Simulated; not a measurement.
Computed results, one entry a study.

**HfB (Fm-3m): phonons and vibrational spectra**

It takes space group Fm-3m (No. 225, cubic). Conventional cell: a = 4.787 Å, b = 4.787 Å, c = 4.787 Å, α = 90.00°, β = 90.00°, γ = 90.00°. Nearest to Hf lie 6 B at 2.39 Å. Nearest to B lie 6 Hf at 2.39 Å. Farther neighbours are not listed.

```xyz
2
Lattice="0.0000 2.3936 2.3936 2.3936 0.0000 2.3936 2.3936 2.3936 0.0000" Properties=species:S:1:pos:R:3 pbc="T T T"
Hf    2.3936    2.3936    2.3936
B     0.0000    0.0000    0.0000
```

* method: DFT PBEsol, scalar-relativistic, plane waves, PAW
* program: unnamed code
* settings of one run: cutoff 420 eV, 16×16×16 k-mesh, 4×4×4 q-mesh, Methfessel-Paxton occupations, smearing width 0.15 eV
* cost: 5 runs, 17 min in all on 4 threads of Arm Neoverse N1, shared host (the runs of this entry)
* notes: With no gap, or one that is small against the smearing, the frequencies hang on the k mesh and the smearing, most of all near Kohn anomalies. The phonon runs are without spin polarisation, although the cell has an odd electron count. Spin-orbit coupling is left out, which can matter for the heavy elements here. These are harmonic frequencies at zero temperature: anharmonic shifts, linewidths and thermal expansion are left out.
* space group after relaxation (within 0.01 Å): Fm-3m
* volume per atom: 13.7 Å³
* electronic character: no gap on this mesh
* highest optical mode at the zone centre (no LO-TO term): 470 cm⁻¹
* lowest optical zone-centre mode: 470 cm⁻¹
* lowest mode on the q mesh (acoustic modes at Γ apart): 74.3 cm⁻¹
* highest frequency on the path or at a solved wavevector: 576 cm⁻¹
* zero-point energy per atom: 58.4 meV
* heat capacity at 300 K: 20.0 J/(mol atoms K)
* vibrational entropy at 300 K: 23.1 J/(mol atoms K)
* Debye temperature (second moment): 678 K
* imaginary modes on the 4×4×4 q mesh: none

The structure is a minimum as far as tested: no mode is imaginary at the 8 irreducible wavevectors of the 4×4×4 mesh, and the softest away from the acoustic zeros lies at 74 cm⁻¹. The optical modes at Γ form one degenerate level at 470 cm⁻¹.

[Logs are printed without paths, hosts, clocks, repeated set-up lines and the standing remarks that a program may print on its own settings, such as how far it seeks lower states.]

[Hosts, paths, dates, database ids (printed as entryN), source tags and the programs' standing remarks are cut or masked in the printed files.]
